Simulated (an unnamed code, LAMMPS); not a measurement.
# Elastic response of amorphous Si0.6Ge0.4 (161 atoms)

How stiff is amorphous Si0.6Ge0.4 (161 atoms)?

Program: the unnamed code. Level of theory: Kohn-Sham DFT, r2SCAN, PAW (set soft_1), plane waves. Results are calculated unless marked as measured.

### 1. Set-up

The cell holds 161 atoms: 97 Si and 64 Ge. Cell: a = 15.017 Å, b = 15.017 Å, c = 15.017 Å, α = 90.0°, β = 90.0°, γ = 90.0°. 161 atoms (97 Si, 64 Ge) placed at random at 3.62 g/cm³, melted at 3500 K for 10 ps at fixed volume with the Tersoff potential (Tersoff, Phys. Rev. B 39, 5566 (1989)). Quenched from 3500 K to 700 K at 10 K/ps and fixed volume, held 5 ps.

What the set-up can't give: The quench rate of 10 K/ps far exceeds what a furnace or splat quench reaches, so expect more defects and frozen-in strain than in a real sample. The network of bonds at the start is that of the classical potential that made the cell, and needn't be the one that DFT or experiment would give. Sampling is at Γ alone.

### 2. Single point at the start

A single point comes first, to see the forces before anything moves.

Contents of input.yaml:

```yaml
crystal:
  lattice:
    - [15.0171, 0.0, 0.0]
    - [0.0, 15.0171, 0.0]
    - [0.0, 0.0, 15.0171]
  atoms:
    - { symbol: Si, position: [0.17307, 0.73931, 0.17298] }
    - { symbol: Si, position: [0.08111, 0.91061, 0.98486] }
    - { symbol: Si, position: [0.30513, 0.61573, 0.50912] }
    - { symbol: Si, position: [0.35492, 0.29764, 0.69722] }
    - { symbol: Si, position: [0.60858, 0.77518, 0.24614] }
    - { symbol: Si, position: [0.25447, 0.61962, 0.88982] }
    - { symbol: Si, position: [0.11276, 0.32332, 0.80784] }
    - { symbol: Si, position: [0.14816, 0.13477, 0.26568] }
    - { symbol: Si, position: [0.1045, 0.92713, 0.62824] }
    - { symbol: Si, position: [0.15504, 0.51202, 0.64865] }
    - { symbol: Si, position: [0.56001, 0.5557, 0.38019] }
    - { symbol: Si, position: [0.56419, 0.86757, 0.65814] }
    - { symbol: Si, position: [0.20959, 0.50525, 0.27605] }
    - { symbol: Si, position: [0.17778, 0.70342, 0.45307] }
    - { symbol: Si, position: [0.54333, 0.2344, 0.6214] }
    - { symbol: Si, position: [0.89058, 0.15205, 0.40109] }
    - { symbol: Si, position: [0.71672, 0.0262, 0.25493] }
    - { symbol: Si, position: [0.6699, 0.38029, 0.9484] }
    - { symbol: Si, position: [0.2667, 0.14601, 0.50396] }
    - { symbol: Si, position: [0.5254, 0.41422, 0.30824] }
    - { symbol: Si, position: [0.04172, 0.77088, 0.66134] }
    - { symbol: Si, position: [0.40095, 0.93044, 0.47334] }
    - { symbol: Si, position: [0.58665, 0.13179, 0.38207] }
    - { symbol: Si, position: [0.1423, 0.09148, 0.42263] }
    - { symbol: Si, position: [0.43285, 0.75772, 0.06545] }
    - { symbol: Si, position: [0.42655, 0.82812, 0.59379] }
    - { symbol: Si, position: [0.34447, 0.41069, 0.81127] }
    - { symbol: Si, position: [0.52706, 0.71095, 0.54222] }
    - { symbol: Si, position: [0.72505, 0.8002, 0.15551] }
    - { symbol: Si, position: [0.33062, 0.29309, 0.1563] }
    - { symbol: Si, position: [0.79257, 0.59748, 0.82738] }
    - { symbol: Si, position: [0.24005, 0.26526, 0.27667] }
    [... 123 atom lines left out ...]
    - { symbol: Ge, position: [0.0008, 0.17301, 0.63777] }
    - { symbol: Ge, position: [0.66475, 0.66424, 0.34654] }
    - { symbol: Ge, position: [0.17328, 0.84656, 0.38306] }
    - { symbol: Ge, position: [0.40109, 0.35887, 0.42069] }
    - { symbol: Ge, position: [0.45664, 0.1038, 0.67572] }
    - { symbol: Ge, position: [0.31108, 0.01127, 0.92438] }
kpoints:
  mp_grid: { grid: [1, 1, 1] }
hamiltonian:
  xc: r2scan
  pseudopotentials: { kind: paw, paw: { folder: soft_1 } }
scf:
  occupations: { method: gaussian, width: 0.025 }
output:
  forces: true
```

Launch:

```
$ dft run input.yaml --threads 16 --pin off --max-ram 31232MiB --backend cpu --events-out ev --progress --plain --runs-dir out
```

Numbers of over 12 decimals in the logs are rounded to 6 here.

What it wrote:

```text
Engine: dft, aarch64-unknown-linux-gnu
Pseudopotentials: kind: paw
Pseudopotential: Si, paw, valence charge 4, recommended cutoff 500 eV (meta_gga), soft_1/Si.paw
Pseudopotential: Ge, paw, valence charge 14, recommended cutoff 500 eV (meta_gga), soft_1/Ge.paw
[... 6 lines on functional and potentials left out ...]
Crystal: 161 atoms, lattice volume = 3386.556 Å³
Basis set: ecut = 500 eV, 86119 PW (Γ), exchange–correlation on 480×480×480 points (64 copies of the dense FFT grid, shifted against one another)
Bands: 803, of which v1, the nominal top of the filled ones, is band 642 counted from 1 (641 counted from 0)
Symmetry: 1 space group operations
Space group: P1 (ITA 1), of the structure as read, at distance tolerance 1.5e-4 Å
k-points: 1
[... 7 lines on functional and potentials left out ...]
Initial density: superposition of atomic densities (chi_scale 0.1, normalization cell, long waves kept (reshape's long-wave potential 0.21 eV rms))
Initial wavefunctions: pseudopotential atomic-orbital guess
Functional: x = r2scan, c = r2scan; τ floored in thin density (d = 2e-4 eV/Å³)
SCF iter   1: F=—  HF=-337321.234986 eV  |F-HF|=—  |Δ(HF+E_count)|=         —  Δρ=3.94e-2  dr2=8.30e1  dr2_τ=7.81e-1  ethr=3.10e-3  ⟨swp⟩=6.0  Hψ=3203  notcnv=0  defer=102
preconditioner: auto → Resta (q_TF=auto, 2.321 Å⁻¹)  ε∞=4.9  [insulator: Δε(μ)=0.043 eV  Ē_g=8.241 eV  σ=0.025 eV  W_gap=0.78  n_scr=738 (ndim 8)  ℏωp=16.2 eV  f_vac=0.001  D(μ)=43.97/eV (n_scr^D=202)  ε∞_Penn≈4.9]
SCF iter   2: F=—  HF=-337319.203383 eV  |F-HF|=—  |Δ(HF+E_count)|=    2.03e0  Δρ=2.40e-2  dr2=3.35e1  dr2_τ=7.29e-2  ethr=3.10e-3  ⟨swp⟩=3.0  Hψ=950  notcnv=0  defer=150
SCF iter   3: F=—  HF=-337320.830061 eV  |F-HF|=—  |Δ(HF+E_count)|=    1.63e0  Δρ=1.35e-2  dr2=3.39e1  dr2_τ=5.12e-2  ethr=2.61e-3  ⟨swp⟩=3.0  Hψ=1675  notcnv=0  defer=94
automatic band count: iteration 3 solves 744 bands in place of 803: the levels show a gap, and the empty bands left out lie too high to hold charge; the band table lists the bands solved (type scf.n_extra_bands for more)
SCF iter   4: F=—  HF=-337319.586391 eV  |F-HF|=—  |Δ(HF+E_count)|=    1.24e0  Δρ=4.12e-3  dr2=4.88e0  dr2_τ=1.49e-2  ethr=2.61e-3  ⟨swp⟩=5.0  Hψ=1866  notcnv=0  defer=51
automatic band count: iteration 4 solves 803 bands in place of 744: the levels no longer show a gap clear of their residuals, so the SCF keeps every band
SCF iter   5: F=—  HF=-337319.310406 eV  |F-HF|=—  |Δ(HF+E_count)|=   2.76e-1  Δρ=1.80e-3  dr2=5.99e-1  dr2_τ=1.71e-3  ethr=3.80e-4  ⟨swp⟩=2.0  Hψ=929  notcnv=0  defer=153
SCF iter   6: F=—  HF=-337319.309033 eV  |F-HF|=—  |Δ(HF+E_count)|=   1.37e-3  Δρ=1.06e-3  dr2=3.00e-1  dr2_τ=6.54e-4  ethr=4.67e-5  ⟨swp⟩=4.0  Hψ=816  notcnv=0  defer=153
SCF iter   7: F=—  HF=-337319.305270 eV  |F-HF|=—  |Δ(HF+E_count)|=   3.76e-3  Δρ=6.18e-4  dr2=1.11e-1  dr2_τ=2.56e-4  ethr=2.33e-5  ⟨swp⟩=2.0  Hψ=799  notcnv=0  defer=153
SCF iter   8: F=—  HF=-337319.303724 eV  |F-HF|=—  |Δ(HF+E_count)|=   1.55e-3  Δρ=3.20e-4  dr2=2.50e-2  dr2_τ=7.61e-5  ethr=8.66e-6  ⟨swp⟩=2.0  Hψ=777  notcnv=0  defer=153
SCF iter   9: F=—  HF=-337319.303439 eV  |F-HF|=—  |Δ(HF+E_count)|=   2.85e-4  Δρ=1.68e-4  dr2=4.50e-3  dr2_τ=1.57e-5  ethr=1.94e-6  ⟨swp⟩=2.0  Hψ=769  notcnv=0  defer=153
SCF iter  10: F=—  HF=-337319.303591 eV  |F-HF|=—  |Δ(HF+E_count)|=   1.53e-4  Δρ=9.05e-5  dr2=1.77e-3  dr2_τ=5.54e-6  ethr=3.50e-7  ⟨swp⟩=2.0  Hψ=813  notcnv=0  defer=153
SCF iter  11: F=—  HF=-337319.303609 eV  |F-HF|=—  |Δ(HF+E_count)|=   1.76e-5  Δρ=4.40e-5  dr2=2.35e-4  dr2_τ=9.79e-7  ethr=1.38e-7  ⟨swp⟩=2.0  Hψ=752  notcnv=0  defer=153
SCF iter  12: F=—  HF=-337319.303657 eV  |F-HF|=—  |Δ(HF+E_count)|=   4.84e-5  Δρ=1.94e-5  dr2=3.54e-5  dr2_τ=1.62e-7  ethr=1.83e-8  ⟨swp⟩=2.0  Hψ=795  notcnv=0  defer=153
SCF iter  13: F=—  HF=-337319.303704 eV  |F-HF|=—  |Δ(HF+E_count)|=   4.69e-5  Δρ=1.03e-5  dr2=3.28e-5  dr2_τ=5.78e-8  ethr=2.76e-9  ⟨swp⟩=2.0  Hψ=1221  notcnv=0  defer=153
SCF iter  14: F=—  HF=-337319.303704 eV  |F-HF|=—  |Δ(HF+E_count)|=   3.93e-7  Δρ=6.11e-6  dr2=9.92e-6  dr2_τ=2.19e-8  ethr=2.55e-9  ⟨swp⟩=2.0  Hψ=798  notcnv=0  defer=153
SCF iter  15: F=—  HF=-337319.303704 eV  |F-HF|=—  |Δ(HF+E_count)|=   4.03e-8  Δρ=3.49e-6  dr2=2.03e-6  dr2_τ=6.18e-9  ethr=7.72e-10  ⟨swp⟩=2.0  Hψ=771  notcnv=0  defer=153
SCF iter  16: F=—  HF=-337319.303705 eV  |F-HF|=—  |Δ(HF+E_count)|=   1.70e-7  Δρ=2.40e-6  dr2=1.62e-6  dr2_τ=3.32e-9  ethr=1.58e-10  ⟨swp⟩=2.0  Hψ=799  notcnv=0  defer=153
SCF iter  17: F=-337319.303705 eV  HF=-337319.303705 eV  |F-HF|=3.25e-8  |Δ(HF+E_count)|=  4.07e-10  Δρ=9.52e-7  dr2=9.54e-8  dr2_τ=4.14e-10  ethr=7.79e-12  ⟨swp⟩=2.0  Hψ=1863  notcnv=0
SCF 1 converged in 17 iterations: F = -337319.303705 eV  dr2 = 9.54e-8
  greatest PAW one-centre occupation: 0.998 electrons in one spin orbital (limit 2), on the Ge atom at site 117 (counted from 0), in its partial waves of l = 2
SCF converged after 17 iterations
Free energy (F): -337319.303705 eV
Harris-Foulkes:  -337319.303705 eV  (|F-HF|=3.25e-8)
Internal energy: -337319.287210 eV  (E = F + TS)
E sigma→0 (E₀):  -337319.295457 eV
Entropy (-TS):   -0.016495 eV (-0.102 meV/atom)
Fermi energy:    7.224222 eV
--- Per-component energies (eV) ---
  E_band       = -10418.341389
  E_kinetic    = 9825.462749
  E_local      = -184397.957578  (includes V_loc(G=0)·N_el)
  E_nonlocal   = 16058.487063
  E_hartree    = 88184.585552
  E_xc         = -9310.729775
  E_vxc        = -9283.362001  (∫ρ·V_xc dr)
  E_paw        = -179889.004524  (= ΣΔE_a)
  E_vpaw       = -19414.732320  (= ΣTr[D̂ρ^β])
  E_aug_tail   = 0.001157  (compensation charges beyond the density's cutoff)
  E_vtau       = 424.598614  (kinetic-family band-sum trace: ∫τ·v_τ [+ j·A + Jᵃ·Aᵃ] dr)
  E_ewald      = -77713.229163
  E_core_change = -76.902691  (= ΣΔE_core)
  E_smearing   = -0.016495  (= −TS)
  E_closure    = 0.000000  (closes the sum)
  Σ components = -337319.303705   (vs F -337319.303705, Δ=0.00e0)
--- Forces (eV/Å), atoms counted from 1 ---
  atom   1  Si     0.78060504    -0.15027866    -0.00732249
  atom   2  Si     0.29220013     0.19195984     0.49589156
  atom   3  Si    -0.44078664    -0.00790560     0.43186580
  atom   4  Si     0.25881874     0.27209001     0.52471561
  atom   5  Si    -0.46702064     0.82574726     0.38815749
  atom   6  Si     0.60155186     0.27777278     1.41256050
  atom   7  Si     0.66699953     0.80674491     2.16458384
  atom   8  Si    -0.29155441     0.93049216     0.68910724
  atom   9  Si    -0.83346723    -0.62917267    -0.00981694
  atom  10  Si     1.96721888    -0.20683701    -0.80830803
  atom  11  Si    -1.34497394    -0.67471110     1.63665839
  atom  12  Si     0.41394414     0.32154249    -0.90629148
  atom  13  Si    -0.01148602     0.14450457    -0.01921551
  atom  14  Si    -0.23494029    -1.00196471    -0.28362856
[...]
atom 160  Ge     0.80390256    -0.67945758     0.61473326
  atom 161  Ge    -0.41253293    -0.13244956     0.93651328
  max |Σ_I F_I| component: 2.46e-5 eV/Å
```

The job ended after 77 s (16 threads of Arm Neoverse V2, shared host; peak memory 12 GiB).

The r.m.s. force at the start is 0.72 eV/Å.

### 3. Cell and atoms relaxed

The cell is relaxed with the atoms, since the starting lattice needn't suit this functional.

Contents of input.yaml:

```yaml
crystal:
  lattice:
    - [15.0171, 0.0, 0.0]
    - [0.0, 15.0171, 0.0]
    - [0.0, 0.0, 15.0171]
  atoms:
    [... the 161 atom lines of step 2 ...]
kpoints:
  mp_grid: { grid: [1, 1, 1] }
hamiltonian:
  xc: r2scan
  pseudopotentials: { kind: paw, paw: { folder: soft_1 } }
scf:
  occupations: { method: gaussian, width: 0.025 }
output:
  forces: true
relax:
  f_tol: 0.05
  max_steps: 150
  cell: {}
```

What it wrote:

```text
[...]
Crystal: 161 atoms, lattice volume = 3386.556 Å³
Basis set: ecut = 500 eV, 86119 PW (Γ), exchange–correlation on 480×480×480 points (64 copies of the dense FFT grid, shifted against one another)
Bands: 803, of which v1, the nominal top of the filled ones, is band 642 counted from 1 (641 counted from 0)
Symmetry: 1 space group operations
[...]
k-points: 1
[...]
SCF iter   1: F=—  HF=-337321.234984 eV  |F-HF|=—  |Δ(HF+E_count)|=         —  Δρ=3.94e-2  dr2=8.30e1  dr2_τ=7.81e-1  ethr=3.10e-3  ⟨swp⟩=6.0  Hψ=3203  notcnv=0  defer=102
[...]
SCF iter  17: F=-337319.303705 eV  HF=-337319.303705 eV  |F-HF|=3.28e-8  |Δ(HF+E_count)|=  3.49e-10  Δρ=9.52e-7  dr2=9.54e-8  dr2_τ=4.14e-10  ethr=7.79e-12  ⟨swp⟩=2.0  Hψ=1863  notcnv=0
SCF 1 converged in 17 iterations: F = -337319.303705 eV  dr2 = 9.54e-8
[...]
relax step   1: F+E_penalty+E_count = -337319.30370457 eV  Δ(F+E_penalty+E_count) = +0.000e0 eV  max|allowed force component| = 2.676e0 eV/Å  Δτ_max = 0.0000 Å  P = +0.313 GPa  Ω = 3386.556 Å³  (17 SCF iters, dr2 threshold 1.00e-7 eV, accepted)
[... from here on, the SCF cycles and remarks between the steps are left out ...]
relax step   2: F+E_penalty+E_count = -337330.51592781 eV  Δ(F+E_penalty+E_count) = -1.121e1 eV  max|allowed force component| = 8.586e-1 eV/Å  Δτ_max = 0.1919 Å  P = +0.153 GPa  Ω = 3373.804 Å³  energy of the carried Pulay correction = +1.668e-3 eV  (9 SCF iters, dr2 threshold 1.61e-5 eV, accepted)
relax step   3: F+E_penalty+E_count = -337332.74217851 eV  Δ(F+E_penalty+E_count) = -2.226e0 eV  max|allowed force component| = 6.053e-1 eV/Å  Δτ_max = 0.1984 Å  P = +0.113 GPa  Ω = 3380.318 Å³  energy of the carried Pulay correction = +8.151e-4 eV  (7 SCF iters, dr2 threshold 1.61e-5 eV, accepted)
relax step   4: F+E_penalty+E_count = -337333.63334366 eV  Δ(F+E_penalty+E_count) = -8.912e-1 eV  max|allowed force component| = 3.542e-1 eV/Å  Δτ_max = 0.1960 Å  P = -0.097 GPa  Ω = 3392.459 Å³  energy of the carried Pulay correction = -7.700e-4 eV  (8 SCF iters, dr2 threshold 1.61e-5 eV, accepted)
relax step   5: F+E_penalty+E_count = -337334.26804049 eV  Δ(F+E_penalty+E_count) = -6.347e-1 eV  max|allowed force component| = 6.251e-1 eV/Å  Δτ_max = 0.1949 Å  P = -0.099 GPa  Ω = 3395.589 Å³  energy of the carried Pulay correction = -1.178e-3 eV  (9 SCF iters, dr2 threshold 7.84e-6 eV, accepted)
relax step   6: F+E_penalty+E_count = -337334.91934674 eV  Δ(F+E_penalty+E_count) = -6.513e-1 eV  max|allowed force component| = 7.554e-1 eV/Å  Δτ_max = 0.1946 Å  P = -0.048 GPa  Ω = 3394.902 Å³  energy of the carried Pulay correction = -1.088e-3 eV  (8 SCF iters, dr2 threshold 1.61e-5 eV, accepted)
relax step   7: F+E_penalty+E_count = -337335.48524013 eV  Δ(F+E_penalty+E_count) = -5.659e-1 eV  max|allowed force component| = 4.770e-1 eV/Å  Δτ_max = 0.1946 Å  P = +0.001 GPa  Ω = 3393.345 Å³  energy of the carried Pulay correction = -8.854e-4 eV  (7 SCF iters, dr2 threshold 1.61e-5 eV, accepted)
relax step   8: F+E_penalty+E_count = -337336.04413645 eV  Δ(F+E_penalty+E_count) = -5.589e-1 eV  max|allowed force component| = 3.566e-1 eV/Å  Δτ_max = 0.1951 Å  P = +0.020 GPa  Ω = 3396.151 Å³  energy of the carried Pulay correction = -1.251e-3 eV  (8 SCF iters, dr2 threshold 1.42e-5 eV, accepted)
relax step   9: F+E_penalty+E_count = -337336.52533503 eV  Δ(F+E_penalty+E_count) = -4.812e-1 eV  max|allowed force component| = 6.506e-1 eV/Å  Δτ_max = 0.1933 Å  P = -0.014 GPa  Ω = 3404.433 Å³  energy of the carried Pulay correction = -2.328e-3 eV  (8 SCF iters, dr2 threshold 7.95e-6 eV, accepted)
relax step  10: F+E_penalty+E_count = -337336.80452533 eV  Δ(F+E_penalty+E_count) = -2.792e-1 eV  max|allowed force component| = 3.825e-1 eV/Å  Δτ_max = 0.1949 Å  P = -0.025 GPa  Ω = 3407.276 Å³  energy of the carried Pulay correction = -2.697e-3 eV  (7 SCF iters, dr2 threshold 1.61e-5 eV, accepted)
relax step  11: F+E_penalty+E_count = -337337.01668913 eV  Δ(F+E_penalty+E_count) = -2.122e-1 eV  max|allowed force component| = 4.673e-1 eV/Å  Δτ_max = 0.2000 Å  P = +0.041 GPa  Ω = 3407.740 Å³  energy of the carried Pulay correction = -2.757e-3 eV  (8 SCF iters, dr2 threshold 9.14e-6 eV, accepted)
relax step  12: F+E_penalty+E_count = -337337.10989283 eV  Δ(F+E_penalty+E_count) = -9.320e-2 eV  max|allowed force component| = 3.337e-1 eV/Å  Δτ_max = 0.1582 Å  P = -0.037 GPa  Ω = 3412.096 Å³  energy of the carried Pulay correction = -3.322e-3 eV  (8 SCF iters, dr2 threshold 1.36e-5 eV, accepted)
relax step  13: F+E_penalty+E_count = -337337.17579367 eV  Δ(F+E_penalty+E_count) = -6.590e-2 eV  max|allowed force component| = 1.842e-1 eV/Å  Δτ_max = 0.0982 Å  P = +0.015 GPa  Ω = 3408.965 Å³  energy of the carried Pulay correction = -2.916e-3 eV  (7 SCF iters, dr2 threshold 6.96e-6 eV, accepted)
relax step  14: F+E_penalty+E_count = -337337.19887016 eV  Δ(F+E_penalty+E_count) = -2.308e-2 eV  max|allowed force component| = 6.021e-2 eV/Å  Δτ_max = 0.0305 Å  P = +0.017 GPa  Ω = 3409.048 Å³  energy of the carried Pulay correction = -2.927e-3 eV  (8 SCF iters, dr2 threshold 2.12e-6 eV, accepted)
relax step  15: F+E_penalty+E_count = -337337.21059517 eV  Δ(F+E_penalty+E_count) = -1.173e-2 eV  max|allowed force component| = 4.936e-2 eV/Å  Δτ_max = 0.0363 Å  P = -0.003 GPa  Ω = 3410.012 Å³  energy of the carried Pulay correction = -3.052e-3 eV  (8 SCF iters, dr2 threshold 2.27e-7 eV, accepted)
relax step  16: F+E_penalty+E_count = -337337.22155580 eV  Δ(F+E_penalty+E_count) = -1.096e-2 eV  max|allowed force component| = 7.295e-2 eV/Å  Δτ_max = 0.0610 Å  P = -0.013 GPa  Ω = 3410.161 Å³  energy of the carried Pulay correction = -3.071e-3 eV  (11 SCF iters, accepted)
relax step  17: F+E_penalty+E_count = -337337.24197631 eV  Δ(F+E_penalty+E_count) = -2.042e-2 eV  max|allowed force component| = 1.382e-1 eV/Å  Δτ_max = 0.1354 Å  P = -0.025 GPa  Ω = 3409.878 Å³  energy of the carried Pulay correction = -3.034e-3 eV  (9 SCF iters, dr2 threshold 3.33e-7 eV, accepted)
relax step  18: F+E_penalty+E_count = -337337.25611140 eV  Δ(F+E_penalty+E_count) = -1.414e-2 eV  max|allowed force component| = 1.437e-1 eV/Å  Δτ_max = 0.1941 Å  P = -0.027 GPa  Ω = 3408.998 Å³  energy of the carried Pulay correction = -2.920e-3 eV  (9 SCF iters, dr2 threshold 1.19e-6 eV, accepted)
relax step  19: F+E_penalty+E_count = -337337.28684299 eV  Δ(F+E_penalty+E_count) = -3.073e-2 eV  max|allowed force component| = 1.064e-1 eV/Å  Δτ_max = 0.0872 Å  P = +0.008 GPa  Ω = 3408.367 Å³  energy of the carried Pulay correction = -2.838e-3 eV  (8 SCF iters, dr2 threshold 1.29e-6 eV, accepted)
relax step  20: F+E_penalty+E_count = -337337.30060703 eV  Δ(F+E_penalty+E_count) = -1.376e-2 eV  max|allowed force component| = 5.950e-2 eV/Å  Δτ_max = 0.0672 Å  P = +0.002 GPa  Ω = 3408.865 Å³  energy of the carried Pulay correction = -2.903e-3 eV  (8 SCF iters, dr2 threshold 7.07e-7 eV, accepted)
relax step  21: F+E_penalty+E_count = -337337.30265777 eV  Δ(F+E_penalty+E_count) = -2.051e-3 eV  max|allowed force component| = 2.724e-2 eV/Å  Δτ_max = 0.0399 Å  P = -0.001 GPa  Ω = 3409.293 Å³  energy of the carried Pulay correction = -2.958e-3 eV  (8 SCF iters, dr2 threshold 2.21e-7 eV, accepted)
relax step  22: F+E_penalty+E_count = -337337.30558083 eV  Δ(F+E_penalty+E_count) = -2.923e-3 eV  max|allowed force component| = 2.721e-2 eV/Å  Δτ_max = 0.0000 Å  P = -0.001 GPa  Ω = 3409.293 Å³  stress off target by 3.63e-2 GPa  SCF on the basis re-selected at this cell (its energy is not comparable with the rows above)  (6 SCF iters)
basis re-selected at this cell: Δ(F+E_penalty+E_count) = -2.923e-3 eV, ΔP = +0.000 GPa vs the last step (what re-selecting the basis moved, of the pressure what is left beyond the Pulay correction that the steps carried, after the strain that the cell walked since its last selection, [...]
SCF converged after 6 iterations
Free energy (F): -337337.305581 eV
[...]
Internal energy: -337337.305581 eV  (E = F + TS)
E sigma→0 (E₀):  -337337.305581 eV
Entropy (-TS):   -0.000000 eV (-0.000 meV/atom)
Fermi energy:    7.183147 eV
[...]
--- Forces (eV/Å), atoms counted from 1 ---
  atom   1  Si    -0.00120208    -0.00005240     0.00275600
  atom   2  Si     0.00919105     0.00637031     0.00468373
  atom   3  Si    -0.00161519    -0.00557096    -0.01609699
  atom   4  Si    -0.00656733     0.00534925     0.00309733
  atom   5  Si    -0.00343089     0.00203195     0.00450963
  atom   6  Si    -0.00390685    -0.00634837     0.00705649
  atom   7  Si    -0.00128712     0.00209181     0.00408084
  atom   8  Si     0.00289709    -0.00626011    -0.00571108
  atom   9  Si    -0.01794493     0.00865304    -0.00299986
  atom  10  Si    -0.00076917     0.00770870     0.00658836
  atom  11  Si     0.02088713    -0.00492637     0.02522238
  atom  12  Si    -0.01119310    -0.00464679     0.00782659
  atom  13  Si     0.00115798     0.00547660    -0.00352556
  atom  14  Si    -0.00305797     0.00359271     0.00991689
[...]
atom 160  Ge     0.00597787    -0.00438903    -0.00888395
  atom 161  Ge    -0.00135043    -0.00403741     0.00015259
  max |Σ_I F_I| component: 9.08e-6 eV/Å
--- Stress (GPa, compression-positive) ---
        0.017104      -0.019333       0.000995
       -0.019333      -0.026320       0.010825
        0.000995       0.010825       0.006216
  P = ⅓ Tr σ = -0.0010 GPa (-0.010 kbar)
--- Relaxed structure (21 steps of the walk, 21 accepted, 1 SCFs on fresh bases) ---
  F+E_penalty+E_count = -337337.30558083 eV   max|allowed force component| = 2.721e-2 eV/Å   (the final SCF, on the basis selected at the relaxed cell)
  cell:  # Å, volume = 3409.2930 Å³
    - [15.390335, -0.145014, -0.059292]
    - [-0.145014, 15.038947, -0.222436]
    - [-0.059292, -0.222436, 14.734740]
  atoms:
    - { symbol: Si, position: [0.174203, 0.718802, 0.174100] }
    - { symbol: Si, position: [0.096949, 0.922250, 0.992810] }
    - { symbol: Si, position: [0.309401, 0.617407, 0.503595] }
    - { symbol: Si, position: [0.353583, 0.293981, 0.710437] }
[...]
- { symbol: Ge, position: [0.347330, -0.018076, 0.937906] }
```

It took 19 min on 16 threads; peak memory 12 GiB; 4.9 h of CPU time.

The relaxation converged after 21 steps, with a largest force component of 0.027 eV/Å.

(Continued in part 2 of 3.)

[Logs are printed without paths, hosts, clocks, repeated set-up lines and the standing remarks that a program may print on its own settings, such as how far it seeks lower states.]

[Hosts, paths, dates, database ids (printed as entryN), source tags and the programs' standing remarks are cut or masked in the printed files.]
